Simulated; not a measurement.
# PbSe (Clausthalite, Fm-3m) under uniaxial strain along [110], part 3 of 3

Wanted: the shifts of the zone-centre modes of PbSe (Clausthalite, Fm-3m) with strain.

DFT PBE, scalar-relativistic, plane waves, PAW; PAW set soft_1.

So far, highest optical mode at the zone centre (no LO-TO term) (cm⁻¹): step 4 (zone-centre response at rest) 31.1; step 6 (occupations Gaussian, smearing width 0.02 eV, strain 4 %) 32.4.

## Step 7: Relaxation of a member: uniaxial strain of -4 % along [110] (continued)

Relaxation path:

| step | energy less that of the first step (eV) | largest force component (eV/Å) | pressure (GPa) | volume (Å³) |
| --- | --- | --- | --- | --- |
| 1 | 0.0000 | 0.0000 | 1.08 | 58.77 |
| 2 | -0.0005 | 0.0000 | 0.66 | 59.23 |
| 3 | -0.0006 | 0.0000 | 0.74 | 59.14 |
| 4 | -0.0006 | 0.0000 | 0.74 | 59.14 |
| 5* | -0.0006 | 0.0000 | 0.74 | 59.14 |

Relaxation steps marked * repeat the geometry before them on a plane-wave basis chosen anew for their cell, so energy and pressure can jump there.

The run keeps the 8 symmetry operations that it works with, so distortions that break them were not tested.

| conventional cell, symmetrised | before | after | change |
| --- | --- | --- | --- |
| a (Å) | 4.221 | 4.221 | -0.0 % |
| b (Å) | 4.474 | 4.501 | +0.6 % |
| c (Å) | 6.224 | 6.226 | +0.0 % |
| volume (Å³/atom) | 29.39 | 29.57 | +0.6 % |

The relaxed structure:

```cif
data_structure
_symmetry_space_group_name_H-M 'P 1'
_symmetry_Int_Tables_number 1
_cell_length_a 4.3827
_cell_length_b 4.3827
_cell_length_c 4.2208
_cell_angle_alpha 61.215
_cell_angle_beta 61.215
_cell_angle_gamma 61.795
_cell_volume 59.14
loop_
_atom_site_label
_atom_site_type_symbol
_atom_site_fract_x
_atom_site_fract_y
_atom_site_fract_z
_atom_site_occupancy
Se1 Se 0.50000 0.50000 0.50000 1
Pb2 Pb 0.00000 0.00000 0.00000 1
```

Numbers from this step:

- pressure: 0.7446 GPa
- volume per atom: 29.57 Å³
- gap on the k-mesh: 0.08724 eV

The forces vanish by symmetry.

The cell grew by 0.6 % in volume.

## Step 8: Modes of this member: uniaxial strain of -4 % along [110]

The zone-centre modes follow for uniaxial strain of -4 % along [110].

input.yaml reads:

```yaml
crystal:
  lattice:
    - [-0.0991068495, 3.0836497411, 3.1128184281]
    - [3.0836497411, -0.0991068495, 3.1128184281]
    - [2.9845428916, 2.9845428916, 0.0]
  atoms:
    - { symbol: Se, position: [0.5, 0.5, 0.5] }
    - { symbol: Pb, position: [0.0, 0.0, 0.0] }
kpoints:
  mp_grid: { grid: [16, 16, 16] }
hamiltonian:
  xc: pbe
  pseudopotentials: { kind: paw, paw: { folder: soft_1 } }
scf:
  occupations: { method: gaussian, width: 0.02 }
output:
  eigenvalues: true
phonons:
  method: dfpt
```

Run with:

```sh
dft run input.yaml --threads 4 --pin off --max-ram 10240MiB --backend cpu --events-out ev --progress --plain --runs-dir out
```

Numbers of over 12 decimals in the logs are rounded to 6 here.

What it wrote:

```text
[...]
Crystal: 2 atoms, lattice volume = 59.138 Å³
Basis set: ecut = 420 eV, 1175 PW (Γ), exchange–correlation on 60×60×60 points (8 copies of the dense FFT grid, shifted against one another)
Bands: 19, of which v1, the nominal top of the filled ones, is band 15 counted from 1 (14 counted from 0)
Symmetry: 8 space group operations
k-points: 1098 of 4096 (irreducible under 4 space group operations)
[...]
k-point 1: bands = [... 11 lower, 2.0016, 6.4740, 6.7971, 6.9946, 12.7135, 12.8599, 13.0444, 14.7709]
  k-point 2: bands = [... 11 lower, 1.7672, 6.5133, 6.8426, 7.1006, 12.0400, 12.3657, 12.5358, 14.9365]
  k-point 1097: bands = [... 11 lower, 1.1339, 3.7540, 5.1472, 5.7595, 12.3615, 13.9416, 14.0775, 14.2838]
[...]
ASR residual: 1.924e-4 → 0.000e0 eV/Å²; symmetrization residual: 1.955e-5 eV/Å²
  ASR residual per site (eV/Å²): 7.03e-5 1.92e-4
  Γ frequencies (cm⁻¹): 0.00 0.00 0.00 22.11 27.26 56.31
[...]
[key lines of the parts left out:]
SCF converged after 9 iterations
Free energy (F): -17379.034392 eV
Fermi energy:    8.614614 eV
```

The job ended after 4.1 min (4 threads of AMD EPYC (Zen 3), shared host; peak memory 3.3 GiB).

Numbers from this step:

* sum-rule residual before enforcement: 1.92e-4 eV/Å²
* highest optical mode at the zone centre (no LO-TO term): 56.31 cm⁻¹
* lowest optical zone-centre mode: 22.11 cm⁻¹

Without the LO-TO term. Patterns of degenerate modes are one choice out of their space. The modes at Γ (shares of kinetic energy by element, %):

| mode | frequency (cm⁻¹) | symmetry | Se % | Pb % |
| --- | --- | --- | --- | --- |
| 1 | 0.0 | acoustic | 28 | 72 |
| 2 | 0.0 | acoustic | 28 | 72 |
| 3 | 0.0 | acoustic | 28 | 72 |
| 4 | 22.1 | B2u | 72 | 28 |
| 5 | 27.3 | B1u | 72 | 28 |
| 6 | 56.3 | B3u | 72 | 28 |

Displacements in mode 4 (22.1 cm⁻¹), the largest set to 1:
```
Se1 -1.00  1.00  0.00
Pb2  0.38 -0.38  0.00
```

Displacements in mode 5 (27.3 cm⁻¹), the largest set to 1:
```
Se1  0.00  0.00  1.00
Pb2  0.00  0.00 -0.38
```

Without the LO-TO term the lowest optical mode is real, 22.1 cm⁻¹, and the highest lies at 56.3 cm⁻¹.

For the highest optical mode at the zone centre (no LO-TO term), step 6 gave 32.4 cm⁻¹; this run, with strain -4 %, gives 56.3 cm⁻¹ (+74 %).

## Step 9: The series together

The members are set side by side, also those not shown above.

Stress is positive in compression; energies are extrapolated to zero smearing, and E0 is that at rest; imaginary frequencies occur in the series; the edges not held and the atoms are relaxed in each cell. State of the crystal along the series:

| strain (%) | stress along the axis (GPa) | free strain along [-110] (%) | free strain along [001] (%) | E - E0 (meV/atom) | gap on mesh (eV) |
| --- | --- | --- | --- | --- | --- |
| -4 | 2.234 | 2.376 | 0.1261 | 8.445 | 0.08723 |
| -3 | 1.664 | 1.764 | 0.1077 | 4.71 | 0.1837 |
| -2 | 1.102 | 1.164 | 0.08095 | 2.077 | 0.2749 |
| -1 | 0.5477 | 0.5776 | 0.04608 | 0.5169 | 0.3606 |
| 0 | 0.004046 | 0 | 0 | 0 | 0.4402 |
| 1 | -0.5378 | -0.5507 | -0.05413 | 0.502 | 0.3856 |
| 2 | -1.068 | -1.096 | -0.111 | 1.993 | 0.329 |
| 3 | -1.59 | -1.628 | -0.1741 | 4.447 | 0.2716 |
| 4 | -2.104 | -2.143 | -0.245 | 7.838 | 0.2141 |

Without the LO-TO term; optical modes are counted from below at rest and tracked from member to member by their patterns, and modes that stay within 0.3 cm⁻¹ of each other stand once; labels, where given, are those at rest; imaginary frequencies occur in the series; the edges not held and the atoms are relaxed in each cell. Optical modes along the series:

| strain (%) | optical mode 1 T1u, moving along [110] (cm⁻¹) | optical mode 2 T1u, moving along [-110] (cm⁻¹) | optical mode 3 T1u, moving along [001] (cm⁻¹) |
| --- | --- | --- | --- |
| -4 | 56.31 | 22.11 | 27.26 |
| -3 | 51.69 | 25.61 | 28.47 |
| -2 | 46.2 | 28.1 | 29.48 |
| -1 | 39.55 | 29.85 | 30.31 |
| 0 | 31.06 | 31.06 | 31.06 |
| 1 | 18.24 | 31.58 | 31.66 |
| 2 | -17.85 | 31.77 | 32.05 |
| 3 | -31.46 | 31.54 | 32.3 |
| 4 | -40.95 | 30.87 | 32.43 |

Value and slope at zero strain of a cubic (a lower polynomial where under five rows exist) through the rows within 2 % of rest. Slopes at rest:

| mode | frequency (cm⁻¹) | shift per percent of strain (cm⁻¹) | shift per GPa of compressive stress (cm⁻¹) |
| --- | --- | --- | --- |
| optical mode 2 T1u, moving along [-110] | 31 | 0.85 | -1.56 |
| optical mode 3 T1u, moving along [001] | 31.1 | 0.69 | -1.26 |

## Step 10: Summary of results

* members: 9
* highest optical mode at the zone centre (no LO-TO term), at rest: 31.06 cm⁻¹
* Young’s modulus along [110]: 54.3 GPa
* optical mode 2 T1u, moving along [-110], shift per percent: 0.85 cm⁻¹
* optical mode 3 T1u, moving along [001], shift per percent: 0.69 cm⁻¹

**Reading.** The stress changes by 0.54 GPa for each percent, a Young’s modulus of 54 GPa along [110]. For each percent the free edges respond with -0.56 % along [-110] and -0.05 % along [001]. The strain lowers the symmetry: the level at 31.1 cm⁻¹ splits, into 56.3, 22.1 and 27.3 cm⁻¹ at -4 %. Within 2 % of rest optical mode 2 T1u, moving along [-110] and optical mode 3 T1u, moving along [001] bend away from a straight line, so a single slope holds only near rest. A mode is imaginary at strain (%) 2, 3 and 4, where this structure is not a minimum. The gap on the mesh falls to 0.09 eV within the series. With the field response the log warns that the k mesh is coarse for the force constants too, so the frequencies are to be taken as unconverged. These are harmonic frequencies at zero temperature: anharmonic shifts, linewidths and thermal expansion are left out. Spin-orbit coupling is left out, which can matter for the heavy elements here. Only the zone centre was solved, so an instability at another wavevector cannot show here.

[Logs are printed without paths, hosts, clocks, repeated set-up lines and the standing remarks that a program may print on its own settings, such as how far it seeks lower states.]

[Hosts, paths, dates, database ids (printed as entryN), source tags and the programs' standing remarks are cut or masked in the printed files.]
